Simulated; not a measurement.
**Sr2CuO3: how far a computed U hangs on its recipe**

Aim: a Hubbard U for Cu in Sr2CuO3 from linear response, and how it converges.

Program: an electronic-structure code. Level of theory: functionals named at each step; plane waves, U on orthogonalised atomic orbitals unless named otherwise, collinear spin, no spin–orbit coupling. Results are calculated unless marked as measured.

## 1. The starting structure

Symmetry: Immm, No. 71, orthorhombic system. The conventional cell has a = 3.485 Å, b = 3.912 Å, c = 12.688 Å, α = 90.00°, β = 90.00°, γ = 90.00°. Sr has 7 O at 2.52 to 2.62 Å nearest. Cu has 4 O at 1.95 to 1.96 Å nearest. O has 1 Cu at 1.95 Å and 5 Sr at 2.52 to 2.62 Å nearest. O has 2 Cu at 1.96 Å and 4 Sr at 2.56 Å nearest. Farther neighbours and most contacts between anions are not listed.

As a file:

```cif
data_structure
_symmetry_space_group_name_H-M 'P 1'
_symmetry_Int_Tables_number 1
_cell_length_a 6.8636
_cell_length_b 6.8636
_cell_length_c 6.8636
_cell_angle_alpha 150.586
_cell_angle_beta 146.884
_cell_angle_gamma 44.874
_cell_volume 86.49
loop_
_atom_site_label
_atom_site_type_symbol
_atom_site_fract_x
_atom_site_fract_y
_atom_site_fract_z
_atom_site_occupancy
Sr1 Sr 0.14760 0.64760 0.50000 1
Sr2 Sr 0.85240 0.35240 0.50000 1
Cu3 Cu 0.50000 0.00000 0.50000 1
O4 O 0.34600 0.84600 0.50000 1
O5 O 0.65400 0.15400 0.50000 1
O6 O 0.00000 0.00000 0.00000 1
```

## 2. The magnetic state

The response depends on the magnetic state, so a state is chosen first, with a typed U.

2 starts were run under PBE with U = 6.12 eV on Cu d, ortho-atomic projectors; the lowest per atom is taken, and its run is shown. Energies are taken at zero occupation width.

Contents of input.yaml:

```yaml
crystal:
  lattice:
    - [-1.7425, 1.956, 6.344]
    - [3.485, -3.912, 12.688]
    - [3.485, 0.0, 0.0]
  atoms:
    - { symbol: Sr, position: [0.1476, 0.0738, 0.5] }
    - { symbol: Sr, position: [0.1476, 0.5738, 0.5] }
    - { symbol: Sr, position: [0.8524, 0.9262, 0.5] }
    - { symbol: Sr, position: [0.8524, 0.4262, 0.5] }
    - { symbol: Cu, position: [0.5, 0.75, 0.5], spin: 1.0 }
    - { symbol: Cu, position: [0.5, 0.25, 0.5], spin: -1.0 }
    - { symbol: O, position: [0.346, 0.173, 0.5] }
    - { symbol: O, position: [0.346, 0.673, 0.5] }
    - { symbol: O, position: [0.654, 0.827, 0.5] }
    - { symbol: O, position: [0.654, 0.327, 0.5] }
    - { symbol: O, position: [0.0, 0.0, 0.0] }
    - { symbol: O, position: [0.0, 0.5, 0.0] }
magnetization:
  spin_polarized: true
kpoints:
  mp_grid: { grid: [10, 5, 10] }
hamiltonian:
  xc: pbe
  hubbard:
    sites: [{ species: Cu, l: d, u_eff: 6.12 }]
    projectors: ortho-atomic
scf:
  occupations: { method: fermi_dirac, width: 0.05 }
output:
  eigenvalues: true
  write_density: true
  write_potential: true
  elf: true
  volumetric_format: npy
```

Command:

```console
$ dft run input.yaml --threads 4 --pin off --max-ram 14336MiB --backend cpu --events-out ev --progress --plain --runs-dir out
```

Numbers of over 12 decimals in the logs are rounded to 6 here.

Log:

```text
Engine: dft, aarch64-unknown-linux-gnu
Pseudopotentials: kind: paw
Pseudopotential: Sr, paw, valence charge 10, recommended cutoff 420 eV (normal), Sr.paw
Pseudopotential: Cu, paw, valence charge 19, recommended cutoff 420 eV (normal), Cu.paw
Pseudopotential: O, paw, valence charge 6, recommended cutoff 420 eV (normal), O.paw
Functional definition: PBE
  parameter kappa = 0.804
  parameter beta = 0.066725
  exchange = pbe_x(kappa = kappa, mu = beta*pi^2/3)
  correlation = pbe_c(beta = beta)
Crystal: 12 atoms, lattice volume = 172.980 Å³
Basis set: ecut = 420 eV, 3379 PW (Γ)
Bands: 70, of which v1, the nominal top of the filled ones, is band 57 counted from 1 (56 counted from 0)
Symmetry: 4 space group operations
Space group: C2/m (ITA 12), of the structure as read, at distance tolerance 5.6e-5 Å
Magnetic group: BNS 12.63 (UNI 70), of the structure as read, at distance tolerance 5.6e-5 Å
k-points: 141 of 500
Non-local potential: Sr, projectors of the file, l = 0: 3, l = 1: 2, l = 2: 2
Non-local potential: Cu, projectors of the file, l = 0: 3, l = 1: 2, l = 2: 3, l = 3: 1
Non-local potential: O, projectors of the file, l = 0: 2, l = 1: 2, l = 2: 1
PAW form: soft (Blöchl's): semilocal exchange-correlation on the pseudo side does not see the compensation charge
PAW one-centre angular grid: Sr, 110 points (default); XC on 64 Gauss nodes
PAW one-centre angular grid: Cu, 590 points (default); XC on 64 Gauss nodes
PAW one-centre angular grid: O, 110 points (default); XC on 64 Gauss nodes
[...]
Per-site moments (μB) at R_I (Å): [(-0.00275317, 1.03838592), (0.00275317, 1.03838592), (0.00275317, 1.03838592), (-0.00275317, 1.03838592), (0.434030, 0.806005), (-0.434030, 0.806005), (-0.069689, 0.806005), (0.069689, 0.806005), (0.069689, 0.806005), (-0.069689, 0.806005), (4.033466951503316e-18, 0.80685), (0, 0.80685)]
Free energy (F): -30839.571689 eV
Harris-Foulkes:  -30839.571689 eV  (|F-HF|=2.70e-9)
Internal energy: -30839.571689 eV  (E = F + TS)
E sigma→0 (E₀):  -30839.571689 eV
Entropy (-TS):   -0.000001 eV (-0.000 meV/atom)
Fermi energy:    10.117345 eV
--- Per-component energies (eV) ---
  E_band       = -1175.494713
  E_kinetic    = 2639.596709
  E_local      = -16156.000073  (includes V_loc(G=0)·N_el)
  E_nonlocal   = 1878.882712
  E_hartree    = 6622.425391
  E_xc         = -1322.815157
  E_vxc        = -1454.458716  (∫ρ·V_xc dr)
  E_hubbard    = 2.084227  (on-site DFT+U / exact-exchange correction)
  E_vhub       = -53.840679  (the Hubbard potential's part of the band-sum identity)
  E_paw        = -15049.521302  (= ΣΔE_a)
  E_vpaw       = -1274.539001  (= ΣTr[D̂ρ^β])
  E_aug_tail   = 0.015322  (compensation charges beyond the density's cutoff)
  E_ewald      = -9454.239518
  E_smearing   = -0.000001  (= −TS)
  E_closure    = 0.000000  (closes the sum)
  Σ components = -30839.571689   (vs F -30839.571689, Δ=0.00e0)
--- Band table (eV; the first three rows and the last of 282) ---
  k-point 0 ↑: bands = [... 53 lower, 8.5500, 8.7210, 8.7532, 8.8799, 11.0280, 11.9700, 13.5393, 14.2586, ... 9 higher]
  k-point 1 ↑: bands = [... 53 lower, 8.5374, 8.6280, 8.8184, 8.8691, 10.9802, 12.3343, 13.8825, 14.2655, ... 9 higher]
  k-point 2 ↑: bands = [... 53 lower, 8.4041, 8.6061, 8.7692, 9.3255, 10.8502, 13.0926, 13.6143, 14.6023, ... 9 higher]
  k-point 140 ↓: bands = [... 53 lower, 8.6593, 8.7230, 8.7825, 9.3651, 10.8750, 13.1270, 13.6987, 14.4076, ... 9 higher]
Occupation matrices written to <dir>
[key lines of the parts left out:]
SCF converged after 24 iterations
Magnetization: 0.0000 μB (57.0000 up, 57.0000 down)
```

Run time: 64 s. Hardware: 4 threads of Arm Neoverse V2, shared host; peak memory 2.5 GiB; 4.2 min of CPU time.

| start | atoms | final state | energy (meV an atom) |
| --- | --- | --- | --- |
| parallel + | 6 | non-magnetic | 15.1 |
| compensated q=(0,1/2,1/2) +− | 12 | antiferromagnetic | 0.0 |

Spin moment in the sphere by atom:

| atom | spin moment in the sphere (μB) |
| --- | --- |
| Sr1 | -0.003 |
| Sr2 | 0.003 |
| Sr3 | 0.003 |
| Sr4 | -0.003 |
| Cu5 | 0.434 |
| Cu6 | -0.434 |
| O7 | -0.070 |
| O8 | 0.070 |
| O9 | 0.070 |
| O10 | -0.070 |
| O11 | 0.000 |
| O12 | 0.000 |

Spin density of the compensated q=(0,1/2,1/2) +− start:

Spin density in the ab plane at fractional z = 0.500, with atoms of Sr and Cu and O within 0.2 Å of it.

Ten even steps from '_' (-1.3 e/Å³) to '@' (1.3 e/Å³), each cell a mean:
```
++++++++++++++++++++++++++++++++++++++
++++++++++++++++++++++++++++++++++++++
++++++++++++++++++++++++++++++++++++++
++++++++++++++++++++++++++++++++++++++
++++++++++++++++++++++++++++++++++++++
++++++++++++++++##@@##++++++++++++++++
++++++++++++++++++##%%**++++++++++++++
++++++++++++++++++++++++++++++++++++++
++++++++++++++++++++++++++++++++++++++
++++++++++++++++++++++++++++++++++++++
++++++++++++++++++++++++++++++++++++++
++++++++++++++++++++++++++++++++++++++
++++++++++++++++++++++++++++++++++++++
++++++++++++++++++++++++++++++++++++++
++++++++++++++++++++++======++++++++++
++++++++++++++++++++==========++++++++
++++++++++++++==================++++++
++++++++++++++==::__::========++++++++
++++++++++========::..--++++++++++++++
++++++++==================++++++++++++
++++++++++==========++++++++++++++++++
++++++++++++++==++++++++++++++++++++++
++++++++++++++++++++++++++++++++++++++
++++++++++++++++++++++++++++++++++++++
```
Columns run along a (6.9 Å), rows up along b (13.7 Å). Atoms in or near the plane, at fractional coordinates: Sr at (0.15, 0.07), Sr at (0.15, 0.57), Sr at (0.85, 0.93), Sr at (0.85, 0.43), Cu at (0.50, 0.75), Cu at (0.50, 0.25), O at (0.35, 0.17), O at (0.35, 0.67), O at (0.65, 0.83), O at (0.65, 0.33).

## 3. PBE

A run without U, to see what the plain functional makes of this start.

Changes to input.yaml since step 2:

```diff
@@ -10,4 +10,4 @@
     - { symbol: Sr, position: [0.8524, 0.4262, 0.5] }
-    - { symbol: Cu, position: [0.5, 0.75, 0.5], spin: 1.0 }
-    - { symbol: Cu, position: [0.5, 0.25, 0.5], spin: -1.0 }
+    - { symbol: Cu, position: [0.5, 0.75, 0.5], spin: 0.5 }
+    - { symbol: Cu, position: [0.5, 0.25, 0.5], spin: -0.5 }
     - { symbol: O, position: [0.346, 0.173, 0.5] }
@@ -21,8 +21,5 @@
 kpoints:
-  mp_grid: { grid: [10, 5, 10] }
+  mp_grid: { grid: [12, 6, 12] }
 hamiltonian:
   xc: pbe
-  hubbard:
-    sites: [{ species: Cu, l: d, u_eff: 6.12 }]
-    projectors: ortho-atomic
 scf:
@@ -31,5 +28 @@
   eigenvalues: true
-  write_density: true
-  write_potential: true
-  elf: true
-  volumetric_format: npy
```

Log:

```text
[...]
Crystal: 12 atoms, lattice volume = 172.980 Å³
Basis set: ecut = 420 eV, 3379 PW (Γ)
Bands: 70, of which v1, the nominal top of the filled ones, is band 57 counted from 1 (56 counted from 0)
Symmetry: 4 space group operations
[...]
k-points: 242 of 864
[...]
Starting moments: Σ|m| = 1 μB on 2 of 12 sites
[...]
SCF iter   1: F=—  HF=-30847.945523 eV  |F-HF|=—  |Δ(HF+E_count)|=         —  Δρ=7.97e-2 (↑7.97e-2 ↓7.97e-2)  dr2=4.52e1  dr2_m=2.34e-1  M=0.000 μB ∫|m|=0.583 μB  β_m=0.30  ethr=3.10e-3  ⟨swp⟩=9.0  Hψ=84425  notcnv=0  defer=113
[...]
spin=Collinear: Kerker preconditioning applied to the charge; magnetization (m = ρ↑ − ρ↓) channel mixes plain (no charge-response kernel on spin).
SCF iter   2: F=—  HF=-30844.686635 eV  |F-HF|=—  |Δ(HF+E_count)|=    3.26e0  Δρ=3.29e-2 (↑3.29e-2 ↓3.29e-2)  dr2=6.76e0  dr2_m=2.05e-1  M=0.000 μB ∫|m|=0.578 μB  β_m=0.30  ethr=3.10e-3  ⟨swp⟩=3.6  Hψ=38866  notcnv=0  defer=1022
[...]
SCF iter  11: F=—  HF=-30841.892300 eV  |F-HF|=—  |Δ(HF+E_count)|=   2.46e-4  Δρ=7.32e-4 (↑7.32e-4 ↓7.32e-4)  dr2=2.05e-3  dr2_m=6.67e-5  M=0.000 μB ∫|m|=0.803 μB  β_m=0.30  ethr=5.10e-6  ⟨swp⟩=2.0  Hψ=22271  notcnv=0  defer=1429
[...]
spin-set hold released at iteration 11 (site moments contracting): the magnetisation degrees of freedom join the quasi-Newton model from the next iteration; the mixer history was flushed
SCF iter  12: F=—  HF=-30841.892533 eV  |F-HF|=—  |Δ(HF+E_count)|=   2.32e-4  Δρ=3.85e-4 (↑3.85e-4 ↓3.85e-4)  dr2=6.52e-4  dr2_m=9.06e-6  M=0.000 μB ∫|m|=0.807 μB  β_m=0.57  ethr=1.80e-6  ⟨swp⟩=1.0  Hψ=16232  notcnv=0  defer=1428
[...]
SCF iter  21: F=-30841.892966 eV  HF=-30841.892966 eV  |F-HF|=1.82e-9  |Δ(HF+E_count)|=   1.54e-8  Δρ=6.76e-7 (↑6.76e-7 ↓6.76e-7)  dr2=5.10e-9  dr2_m=5.38e-11  M=0.000 μB ∫|m|=0.842 μB  ethr=6.75e-11  ⟨swp⟩=2.0  Hψ=31819  notcnv=0
SCF 1 converged in 21 iterations: F = -30841.892966 eV  dr2 = 5.10e-9
[...]
SCF converged after 21 iterations
Magnetization: 0.0000 μB (57.0000 up, 57.0000 down)
Absolute magnetization: 0.8335 μB (∫|ρ↑−ρ↓|, with the PAW one-centre terms)
[...]
Per-site moments (μB) at R_I (Å): [(-0.0016121, 1.03838592), (0.0016121, 1.03838592), (0.0016121, 1.03838592), (-0.0016121, 1.03838592), (0.246418, 0.806005), (-0.246418, 0.806005), (-0.039947, 0.806005), (0.039947, 0.806005), (0.039947, 0.806005), (-0.039947, 0.806005), (-2.4475818750590355e-17, 0.80685), (2.6678680008394115e-17, 0.80685)]
Free energy (F): -30841.892966 eV
[...]
Internal energy: -30841.890376 eV  (E = F + TS)
E sigma→0 (E₀):  -30841.891671 eV
Entropy (-TS):   -0.002590 eV (-0.216 meV/atom)
Fermi energy:    10.475589 eV
[...]
--- Band table (eV; the first three rows and the last of 484) ---
  k-point 0 ↑: bands = [... 53 lower, 8.9348, 9.0546, 9.0705, 9.1081, 11.1687, 12.0627, 13.5450, 14.2579, ... 9 higher]
  k-point 1 ↑: bands = [... 53 lower, 8.9820, 8.9851, 9.0432, 9.2825, 11.1055, 12.3083, 13.7904, 14.4330, ... 9 higher]
  k-point 2 ↑: bands = [... 53 lower, 8.8154, 8.8447, 8.9446, 9.8342, 10.9091, 12.8887, 13.8383, 14.3803, ... 9 higher]
  k-point 241 ↓: bands = [... 53 lower, 8.7576, 8.9282, 9.0201, 10.2694, 10.7097, 13.4067, 13.4400, 14.5835, ... 9 higher]
```

It took 81 s on 4 threads; peak memory 3 GiB.

This step gave:

| Property | Result |
| --- | --- |
| magnetization | 0 μB |
| final state | antiferromagnetic |
| largest moment | 0.246 μB |

## 4. PBE, one cell

The cheapest recipe shifts the site in the one cell.

Changes to input.yaml since step 3:

```diff
@@ -21,5 +21,8 @@
 kpoints:
-  mp_grid: { grid: [12, 6, 12] }
+  mp_grid: { grid: [8, 4, 8] }
 hamiltonian:
   xc: pbe
+  hubbard:
+    sites: [{ species: Cu, l: d, u_eff: linear-response }]
+    projectors: ortho-atomic
 scf:
```

Log:

```text
[...]
davidson cushion auto → off  (block headroom 13 ≥ Hubbard manifold empty extent 0; pin scf.eigensolver.cushion to override)
LR-U cycle 1: input U_eff = [0.000, 0.000] eV
Crystal: 12 atoms, lattice volume = 172.980 Å³
Basis set: ecut = 420 eV, 3379 PW (Γ)
Bands: 70, of which v1, the nominal top of the filled ones, is band 57 counted from 1 (56 counted from 0)
Symmetry: 4 space group operations
[...]
k-points: 78 of 256
[...]
Starting moments: Σ|m| = 1 μB on 2 of 12 sites
[...]
iter 1 solved again at ethr=3.87e-2 eV; its pass at ethr=1.00e-1 eV (dr2=4.41e1 eV) is discarded
[...]
SCF iter  26: F=-30841.885095 eV  HF=-30841.885095 eV  |F-HF|=7.28e-12  |Δ(HF+E_count)|=  3.64e-12  Δρ=7.69e-9 (↑7.69e-9 ↓7.69e-9)  dr2=2.12e-13  dr2_m=2.86e-14  M=0.000 μB ∫|m|=0.943 μB  ethr=2.92e-12 (applied; sched 1.00e-12)  ⟨swp⟩=2.0  Hψ=9929  notcnv=0
SCF 1 converged in 26 iterations: F = -30841.885095 eV  dr2 = 2.12e-13
[...]
Starting moments: Σ|m| = 1 μB on 2 of 12 sites; this step starts from the density that it was given
[...]
the translation (0, 0.5, 0) carries every atom to within crystal.symmetry.tolerance of an atom of its element with the starting moment reversed, but both spin channels are solved: the Hamiltonian holds a term that the translation does not carry onto itself
[...]
eigensolver tolerance schedule calibrated: the retry pair's looser diagonalisation under-reported the residual by θ = 0.24 (0.14/decade); ethr = c·dr2/N_el runs at the constant in force after the calibration composes with the one it found (an armed cap, an earlier calibration), c = 5.1e-2
[...]
SCF 2 converged in 14 iterations: F = -30841.767193 eV  dr2 = 4.57e-12
[...]
SCF 3 converged in 14 iterations: F = -30842.003009 eV  dr2 = 5.69e-12
[...]
LR-U cycle 1: largest |computed − input| of the U and V asked for = 8.0642 eV
LR-U result after 1 cycle(s), on one cell, whose images are shifted too, at d_alpha = 0.0125 eV:
  orbit [4]: n₀ = 9.4326, χ₀ = -0.2110 eV⁻¹, χ = -0.0757 eV⁻¹, U = 8.064 eV, projected Ū = 8.064 eV over the magnetic orbit of site 4 (written back: yes)
[...]
Signs of the perturbation — the screened responses to the two lie 0.05 % off their mean on orbit [4]
[...]
SCF 4 converged in 27 iterations: F = -30838.924252 eV  dr2 = 1.94e-8
SCF converged after 27 iterations
Magnetization: 0.0000 μB (57.0000 up, 57.0000 down)
Absolute magnetization: 1.5126 μB (∫|ρ↑−ρ↓|, with the PAW one-centre terms)
[...]
Per-site moments (μB) at R_I (Å): [(-0.00287227, 1.03838592), (0.00287227, 1.03838592), (0.00287227, 1.03838592), (-0.00287227, 1.03838592), (0.449496, 0.806005), (-0.449496, 0.806005), (-0.073299, 0.806005), (0.073299, 0.806005), (0.073299, 0.806005), (-0.073299, 0.806005), (5.666729113249516e-17, 0.80685), (-5.251287592935835e-17, 0.80685)]
Free energy (F): -30838.924252 eV
[...]
Internal energy: -30838.924252 eV  (E = F + TS)
E sigma→0 (E₀):  -30838.924252 eV
Entropy (-TS):   -0.000000 eV (-0.000 meV/atom)
Fermi energy:    10.072469 eV
[...]
--- Band table (eV; the first three rows and the last of 156) ---
  k-point 0 ↑: bands = [... 53 lower, 8.5482, 8.7176, 8.7260, 8.8723, 11.0024, 11.9486, 13.5383, 14.2593, ... 9 higher]
  k-point 1 ↑: bands = [... 53 lower, 8.4654, 8.6143, 8.8007, 8.8837, 10.9409, 12.4959, 14.0521, 14.0689, ... 9 higher]
  k-point 2 ↑: bands = [... 53 lower, 8.3236, 8.5860, 8.6817, 9.2894, 10.8308, 13.2769, 13.4180, 14.6032, ... 9 higher]
  k-point 77 ↓: bands = [... 53 lower, 8.5559, 8.7377, 8.7635, 9.3038, 10.8632, 13.3442, 13.4033, 14.5517, ... 9 higher]
Occupation matrices written to <dir>
```

Elapsed: 2.7 min, on 4 threads; peak memory 2.1 GiB; 11 min of CPU time.

The response of each shell:

| site | electrons | χ₀ (1/eV) | χ (1/eV) | U (eV) |
| --- | --- | --- | --- | --- |
| Cu5 | 9.433 | -0.2110 | -0.07572 | 8.06 |
| Cu6 | 9.433 | -0.2110 | -0.07572 | 8.06 |

For Cu5 the on-site elements alone give 1/χ₀ − 1/χ = 8.47 eV, the inverses of the full matrices 7.43 eV, and the program reports 8.06 eV, after an interpolation towards a dense mesh that it makes on unshifted meshes and on single cells of several shells. The state, moments and gap printed next belong to the closing SCF at this U.

Numbers from this step:

```yaml
magnetization: 0 μB
final_state: antiferromagnetic
largest_moment: 0.449 μB
```

U on Cu is 8.06 eV. All images of the site are shifted together here, so the value is not converged.

[end of part 1 of 2]

[Logs and program files are shortened in this print: banners, set-up blocks, solver, clock and traceback lines can be left out without a mark of their own.]

[Logs are printed without paths, hosts, clocks, repeated set-up lines and the standing remarks that a program may print on its own settings, such as how far it seeks lower states.]

[Hosts, paths, dates, database ids (printed as entryN), source tags and the programs' standing remarks are cut or masked in the printed files.]

[Where a cell is said to come from a database of computed structures, the database is the Materials Project.]
